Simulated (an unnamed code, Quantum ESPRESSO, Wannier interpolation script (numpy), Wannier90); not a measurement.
# Spin Hall response of SnSb

Aim: the intrinsic spin Hall conductivity of SnSb and its change with filling.

Calculated with the unnamed code; PBE, plane waves, spinors with spin–orbit coupling; Wannier interpolation.

## Step 1: Set-up

It takes space group R3m (No. 160, trigonal). Conventional cell: a = 5.091 Å, b = 5.091 Å, c = 10.127 Å, α = 90.00°, β = 90.00°, γ = 120.00°. Nearest to Sn lie 4 Sb at 2.90 to 2.98 Å. Sb has 4 Sn at 2.90 to 2.98 Å nearest. Farther neighbours are not listed.

Structure file:

```cif
data_structure
_symmetry_space_group_name_H-M 'P 1'
_symmetry_Int_Tables_number 1
_cell_length_a 4.4762
_cell_length_b 4.4762
_cell_length_c 4.4762
_cell_angle_alpha 69.320
_cell_angle_beta 69.320
_cell_angle_gamma 69.320
_cell_volume 75.78
loop_
_atom_site_label
_atom_site_type_symbol
_atom_site_fract_x
_atom_site_fract_y
_atom_site_fract_z
_atom_site_occupancy
Sn1 Sn 0.35674 0.35674 0.35674 1
Sb2 Sb 0.64326 0.64326 0.64326 1
```

The cell is taken from the Materials Project. The cell comes from a database of computed structures and need not be a phase that has been made.

## Step 2: The state with spin–orbit coupling

A spin Hall current needs spin–orbit coupling here, so the states are spinors from the start. The run fixes the density and the energy scale for the windows of the Wannier step. A path through the zone is solved too, as a test for the model.

File input.yaml:

```yaml
crystal:
  lattice:
    - [2.545605643, 1.4697061032, 3.375765565]
    - [-2.545605643, 1.4697061032, 3.375765565]
    - [0.0, -2.9394122065, 3.375765565]
  atoms:
    - { symbol: Sn, position: [0.35674, 0.35674, 0.35674] }
    - { symbol: Sb, position: [0.64326, 0.64326, 0.64326] }
kpoints:
  mp_grid: { grid: [5, 5, 5] }
  band_path:
    path:
      - [0.0, 0.0, 0.0]
      - [0.5, 0.5, 0.5]
      - [0.7069688056, 0.2930311944, 0.5]
      - [0.5, -0.2930311944, 0.2930311944]
      - [0.5, 0.0, 0.0]
      - [0.0, 0.0, 0.0]
    npoints: 15
scf:
  occupations: { method: fermi_dirac, width: 0.05 }
  n_extra_bands: 9
  max_iter: 120
  lower_state_search: "off"
hamiltonian:
  xc: pbe
  pseudopotentials: { kind: paw_fr, paw: { folder: soft_1 } }
magnetization:
  noncollinear: true
  spin_orbit: true
output:
  write_bands: true
  eigenvalues: true
checkpoint:
  write: ck
```

Command:

```console
$ dft run input.yaml --threads 4 --pin off --max-ram 9216MiB --backend cpu --events-out ev --progress --plain --runs-dir out
```

Numbers of over 12 decimals in the logs are rounded to 6 here.

The log of the run:

```text
scf.n_extra_bands = 9 over 29 filled bands (N_el = 29.0): the run solves 38 bands
Engine: dft, aarch64-unknown-linux-gnu
Pseudopotentials: kind: paw_fr
Pseudopotential: Sn, paw, valence charge 14, recommended cutoff 420 eV (normal), soft_1/Sn.paw
Pseudopotential: Sb, paw, valence charge 15, recommended cutoff 420 eV (normal), soft_1/Sb.paw
Functional definition: PBE
  parameter kappa = 0.804
  parameter beta = 0.066725
  exchange = pbe_x(kappa = kappa, mu = beta*pi^2/3)
  correlation = pbe_c(beta = beta)
non-collinear run that drives no moment, with spin-orbit: no starting moment large enough to seed its density (crystal.atoms[].spin), no starting occupations that ask for one, no magnetisation constraint and no magnetic field, so the semilocal B_xc is pinned to zero
Crystal: 2 atoms, lattice volume = 75.778 Å³
Basis set: ecut = 420 eV, 1475 PW (Γ)
Bands: 38, of which v1, the nominal top of the filled ones, is band 29 counted from 1 (28 counted from 0)
Symmetry: 6 space group operations + 6 with time reversal
Magnetic group: BNS 160.66 (UNI 1296), of the structure as read, at distance tolerance 4.2e-5 Å
k-points: 19 of 125 (time reversal used)
Projection manifold: j_resolved (fully-relativistic pseudo-atomic orbitals)
Non-local potential: Sn, projectors of the file, resolved by j, l = 0: 2, l = 1: 4, l = 2: 4, l = 3: 2
Non-local potential: Sb, projectors of the file, resolved by j, l = 0: 2, l = 1: 4, l = 2: 4, l = 3: 2
PAW form: soft (Blöchl's): semilocal exchange-correlation on the pseudo side does not see the compensation charge
PAW one-centre angular grid: Sn, 590 points (default); XC on 96 Gauss nodes
PAW one-centre angular grid: Sb, 590 points (default); XC on 96 Gauss nodes
Initial density: superposition of atomic densities (chi_scale 0.1, normalization cell, long waves kept (reshape's long-wave potential 0.00 eV rms))
Initial wavefunctions: pseudopotential atomic-orbital guess
Functional: x = pbe(κ = 0.804, μ = 0.219515), c = pbe(β = 0.066725)
SCF iter   1: F=—  HF=-12513.211829 eV  |F-HF|=—  |Δ(HF+E_count)|=         —  Δρ=1.53e-2  dr2=1.88e-1  dr2_m=0.00e0 (ungated)  ethr=3.10e-3  |M|=0.00e0 ∫|m|=0.00e0 μB  |m|>n=0.0e0 m-floor=0.0e0 τ_xc=0.0e0  β_m=0.30  ⟨swp⟩=8.5  Hψ=3859  notcnv=0  defer=2
preconditioner: auto → Kerker (q_TF=auto, 2.325 Å⁻¹)  [metal: Δε(μ)=0.071 eV  Ē_g=8.288 eV  σ=0.050 eV  W_gap=0.33  n_scr=14 (ndim 8)  ℏωp=12.8 eV  f_vac=0.039  D(μ)=1.42/eV (n_scr^D=6)]
spin=Noncollinear: Kerker preconditioning applied to the charge; magnetization (m_x, m_y, m_z) channels mix plain (no charge-response kernel on spin).
SCF iter   2: F=—  HF=-12513.207073 eV  |F-HF|=—  |Δ(HF+E_count)|=   4.76e-3  Δρ=1.24e-2  dr2=1.32e-1  dr2_m=0.00e0 (ungated)  ethr=6.49e-4  |M|=0.00e0 ∫|m|=0.00e0 μB  |m|>n=0.0e0 m-floor=0.0e0 τ_xc=0.0e0  β_m=0.55  ⟨swp⟩=1.0  Hψ=874  notcnv=0  defer=35
SCF iter   3: F=—  HF=-12513.192637 eV  |F-HF|=—  |Δ(HF+E_count)|=   1.44e-2  Δρ=2.46e-3  dr2=1.10e-2  dr2_m=0.00e0 (ungated)  ethr=4.56e-4  |M|=0.00e0 ∫|m|=0.00e0 μB  |m|>n=0.0e0 m-floor=0.0e0 τ_xc=0.0e0  β_m=0.79  ⟨swp⟩=2.0  Hψ=790  notcnv=0  defer=38
SCF iter   4: F=—  HF=-12513.192755 eV  |F-HF|=—  |Δ(HF+E_count)|=   1.18e-4  Δρ=1.06e-3  dr2=1.90e-3  dr2_m=0.00e0 (ungated)  ethr=3.78e-5  |M|=0.00e0 ∫|m|=0.00e0 μB  |m|>n=0.0e0 m-floor=0.0e0 τ_xc=0.0e0  β_m=0.81  ⟨swp⟩=2.4  Hψ=1010  notcnv=0  defer=41
SCF iter   5: F=—  HF=-12513.193172 eV  |F-HF|=—  |Δ(HF+E_count)|=   4.18e-4  Δρ=5.25e-4  dr2=5.62e-4  dr2_m=0.00e0 (ungated)  ethr=6.55e-6  |M|=0.00e0 ∫|m|=0.00e0 μB  |m|>n=0.0e0 m-floor=0.0e0 τ_xc=0.0e0  β_m=0.91  ⟨swp⟩=2.7  Hψ=1066  notcnv=0  defer=41
SCF iter   6: F=—  HF=-12513.193632 eV  |F-HF|=—  |Δ(HF+E_count)|=   4.59e-4  Δρ=1.40e-4  dr2=1.87e-5  dr2_m=0.00e0 (ungated)  ethr=1.94e-6  |M|=0.00e0 ∫|m|=0.00e0 μB  |m|>n=0.0e0 m-floor=0.0e0 τ_xc=0.0e0  β_m=0.95  ⟨swp⟩=2.0  Hψ=860  notcnv=0  defer=41
SCF iter   7: F=—  HF=-12513.193678 eV  |F-HF|=—  |Δ(HF+E_count)|=   4.67e-5  Δρ=5.13e-5  dr2=2.98e-6  dr2_m=0.00e0 (ungated)  ethr=6.45e-8  |M|=0.00e0 ∫|m|=0.00e0 μB  |m|>n=0.0e0 m-floor=0.0e0 τ_xc=0.0e0  β_m=0.98  ⟨swp⟩=3.0  Hψ=1288  notcnv=0  defer=41
SCF iter   8: F=—  HF=-12513.193687 eV  |F-HF|=—  |Δ(HF+E_count)|=   8.15e-6  Δρ=2.09e-5  dr2=4.91e-7  dr2_m=0.00e0 (ungated)  ethr=1.03e-8  |M|=0.00e0 ∫|m|=0.00e0 μB  |m|>n=0.0e0 m-floor=0.0e0 τ_xc=0.0e0  β_m=0.99  ⟨swp⟩=2.0  Hψ=1242  notcnv=0  defer=41
SCF iter   9: F=-12513.193687 eV  HF=-12513.193687 eV  |F-HF|=5.68e-8  |Δ(HF+E_count)|=   7.32e-7  Δρ=7.63e-6  dr2=6.92e-8  dr2_m=0.00e0 (ungated)  ethr=3.45e-10  |M|=0.00e0 ∫|m|=0.00e0 μB  |m|>n=0.0e0 m-floor=0.0e0 τ_xc=0.0e0  ⟨swp⟩=9.4  Hψ=2565  notcnv=0
SCF 1 converged in 9 iterations: F = -12513.193687 eV  dr2 = 6.92e-8
  greatest PAW one-centre occupation: 0.995 electrons in one spin orbital (limit 2), on the Sb atom at site 1 (counted from 0), in its partial waves of l = 2
NSCF: frozen V_eff on 76 k-points
SCF converged after 9 iterations
Magnetization: |M| = 0.0000 μB,  M = (+0.0000, +0.0000, +0.0000) μB
Absolute magnetization: 0.0000 μB (∫|m|)
  site 0: m = (+0.0000, +0.0000, +0.0000) μB, |m| = 0.0000 μB  (R = 1.20 Å)
  site 1: m = (+0.0000, +0.0000, +0.0000) μB, |m| = 0.0000 μB  (R = 1.20 Å)
Free energy (F): -12513.193687 eV
Harris-Foulkes:  -12513.193687 eV  (|F-HF|=5.68e-8)
Internal energy: -12513.182244 eV  (E = F + TS)
E sigma→0 (E₀):  -12513.187966 eV
Entropy (-TS):   -0.011443 eV (-5.721 meV/atom)
Fermi energy:    7.081419 eV
--- Per-component energies (eV) ---
  E_band       = -344.984208
  E_kinetic    = 328.999639
  E_local      = -3213.090565  (includes V_loc(G=0)·N_el)
  E_nonlocal   = 536.078250
  E_hartree    = 1427.160630
  E_xc         = -223.303088
  E_vxc        = -169.048217  (∫ρ·V_xc dr)
  E_paw        = -8918.929232  (= ΣΔE_a)
  E_vpaw       = -682.248585  (= ΣTr[D̂ρ^β])
  E_aug_tail   = 0.000439  (compensation charges beyond the density's cutoff)
  E_ewald      = -2450.098319
  E_smearing   = -0.011443  (= −TS)
  E_closure    = 0.000000  (closes the sum)
  Σ components = -12513.193687   (vs F -12513.193687, Δ=0.00e0)
--- Band table (eV; the first three rows and the last of 19) ---
  k-point 0: bands = [... 25 lower, 5.3262, 5.8485, 5.8485, 6.7563, 6.7563, 8.1646, 8.1646, 8.5165, ... 5 higher]
  k-point 1: bands = [... 25 lower, 5.3200, 5.9232, 6.0318, 6.3979, 6.5358, 8.8261, 8.8739, 9.0832, ... 5 higher]
  k-point 2: bands = [... 25 lower, 5.0477, 5.8020, 5.8551, 6.2321, 6.2978, 9.4230, 9.4247, 9.8551, ... 5 higher]
  k-point 18: bands = [... 25 lower, 3.4885, 4.3111, 4.3323, 5.9104, 5.9626, 8.7744, 8.7859, 9.5499, ... 5 higher]
```

Wall time 12 s (4 threads of Arm Neoverse V1, shared host); peak memory 0.58 GiB.

In the SCF lines HF is the Harris–Foulkes energy and dr2 the Hartree energy of the density residual, in eV; the loop may stop once dr2 is under the threshold and the program's other checks hold. Hψ counts applications of the Hamiltonian.

Read from the output:

* Fermi energy: 7.081 eV

The run, held to time reversal, converged; its Fermi energy lies at 7.08 eV on this program's zero.

## Step 3: Wannier functions

Hall sums need up to millions of k-points, far too many to solve directly. Wannier functions carry the Hamiltonian from a coarse mesh to any point. States in the frozen window are kept exactly on the mesh, and the wide outer window gives the s and p orbitals states to project on.

Trial orbitals: Sn 5s, Sn 5p, Sb 5s and Sb 5p (16 spinor functions). The windows are counted from the Fermi energy of the run before: outer to 10.8 eV above it, frozen to 1.8 eV.

input.yaml, the sections that differ from step 2:

```yaml
kpoints:
  mp_grid: { grid: [5, 5, 5] }
checkpoint:
  read: ck
output:
  wannier:
    kmesh: [4, 4, 4]
    projections:
      - { species: Sn, l: s, shell: 5 }
      - { species: Sn, l: p, shell: 5 }
      - { species: Sb, l: s, shell: 5 }
      - { species: Sb, l: p, shell: 5 }
    seedname: w
    disentanglement: { window: [-4.19, 17.9], frozen_window: [-4.19, 8.88] }
# crystal, scf, hamiltonian, magnetization: as in step 2
```

The log of the run:

```text
[...]
Crystal: 2 atoms, lattice volume = 75.778 Å³
Basis set: ecut = 420 eV, 1475 PW (Γ)
Bands: 38, of which v1, the nominal top of the filled ones, is band 29 counted from 1 (28 counted from 0)
Symmetry: 6 space group operations + 6 with time reversal
[...]
k-points: 19 of 125 (time reversal used)
Projection manifold: j_resolved (fully-relativistic pseudo-atomic orbitals)
[...]
Stability of the state it starts from, as read at its close in the noncollinear treatment: not read negative (Ritz values of 1 − χ₀K, real part plus size of imaginary part, from 0.86 to 0.96, by its mixing steps under the symmetry group of the SCF that read it)
[...]
iter 1 solved again at ethr=4.12e-7 eV; its pass at ethr=3.10e-3 eV (dr2=1.20e-4 eV) is discarded
SCF iter   1: F=—  HF=-12513.193687 eV  |F-HF|=—  |Δ(HF+E_count)|=         —  Δρ=7.61e-6  dr2=6.98e-8  dr2_m=0.00e0 (ungated)  ethr=4.12e-7  |M|=0.00e0 ∫|m|=0.00e0 μB  |m|>n=0.0e0 m-floor=0.0e0 τ_xc=0.0e0  β_m=0.30  ⟨swp⟩=3.1  Hψ=5912  notcnv=0
eigensolver tolerance schedule: the retry pair's looser diagonalisation over-reported the residual by 1712.48 of it (diagonalisation noise at 0.30 of the residual, at the tolerance the schedule requests for it); recorded, not acted on — ethr = c·dr2/N_el stays at c = 1.0e-1
[...]
SCF iter   2: F=—  HF=-12513.193687 eV  |F-HF|=—  |Δ(HF+E_count)|=   6.95e-7  Δρ=6.31e-6  dr2=5.05e-8  dr2_m=0.00e0 (ungated)  ethr=2.41e-10  |M|=0.00e0 ∫|m|=0.00e0 μB  |m|>n=0.0e0 m-floor=0.0e0 τ_xc=0.0e0  β_m=0.65  ⟨swp⟩=7.1  Hψ=2720  notcnv=0
SCF iter   3: F=-12513.193687 eV  HF=-12513.193687 eV  |F-HF|=8.51e-9  |Δ(HF+E_count)|=   4.43e-8  Δρ=3.13e-6  dr2=1.41e-8  dr2_m=0.00e0 (ungated)  ethr=1.74e-10  |M|=0.00e0 ∫|m|=0.00e0 μB  |m|>n=0.0e0 m-floor=0.0e0 τ_xc=0.0e0  ⟨swp⟩=1.0  Hψ=1667  notcnv=0
SCF 1 converged in 3 iterations: F = -12513.193687 eV  dr2 = 1.41e-8
[...]
NSCF: frozen V_eff on 15 k-points
WARN: eigensolver did not converge in 12 slots of this pass, the one above among them; of largest residual over every band (k=2): 2 band(s) unlocked (lowest unlocked band 36, counted from 0; max residual 2.57e-3 eV among the unlocked bands, 2.57e-3 eV over every band); of lowest unlocked band (k=1): band 36
the Wannier pass solved 15 of the 64 points of its mesh, and has the states at the others by symmetry: states obtained by the crystal's operations at points that were solved too leave a residual of 1.91e-13 eV (read by the count's bands and the next), within 5.56e-6 eV
[...]
SCF converged after 3 iterations
Magnetization: |M| = 0.0000 μB,  M = (+0.0000, +0.0000, +0.0000) μB
Absolute magnetization: 0.0000 μB (∫|m|)
  site 0: m = (+0.0000, +0.0000, +0.0000) μB, |m| = 0.0000 μB  (R = 1.20 Å)
  site 1: m = (+0.0000, +0.0000, +0.0000) μB, |m| = 0.0000 μB  (R = 1.20 Å)
Free energy (F): -12513.193687 eV
[...]
Internal energy: -12513.182244 eV  (E = F + TS)
E sigma→0 (E₀):  -12513.187966 eV
Entropy (-TS):   -0.011443 eV (-5.722 meV/atom)
Fermi energy:    7.081400 eV
[...]
--- Band table (eV; the first three rows and the last of 19) ---
  k-point 0: bands = [... 25 lower, 5.3262, 5.8485, 5.8485, 6.7563, 6.7563, 8.1646, 8.1646, 8.5165, ... 5 higher]
  k-point 1: bands = [... 25 lower, 5.3200, 5.9232, 6.0318, 6.3979, 6.5358, 8.8261, 8.8739, 9.0832, ... 5 higher]
  k-point 2: bands = [... 25 lower, 5.0477, 5.8020, 5.8551, 6.2321, 6.2978, 9.4230, 9.4247, 9.8551, ... 5 higher]
  k-point 18: bands = [... 25 lower, 3.4885, 4.3111, 4.3322, 5.9104, 5.9625, 8.7744, 8.7859, 9.5499, ... 5 higher]
```

Elapsed: 19 s, on 4 threads; peak memory 0.54 GiB; 70 s of CPU time.

The run warns that some states missed the solver's threshold; the test on the path below shows whether that reached the model.

The run wrote the overlaps, projections and energies for the next step.

[end of part 1 of 2]

[Logs and program files are shortened in this print: banners, set-up blocks, solver, clock and traceback lines can be left out without a mark of their own.]

[Logs are printed without paths, hosts, clocks, repeated set-up lines and the standing remarks that a program may print on its own settings, such as how far it seeks lower states.]

[Hosts, paths, dates, database ids (printed as entryN), source tags and the programs' standing remarks are cut or masked in the printed files.]

[Where a cell is said to come from a database of computed structures, the database is the Materials Project.]

[Lattice constants of own cells that a recipe calls measured were typed without a cited source.]

[This study's Quantum ESPRESSO runs used version 7.5.]
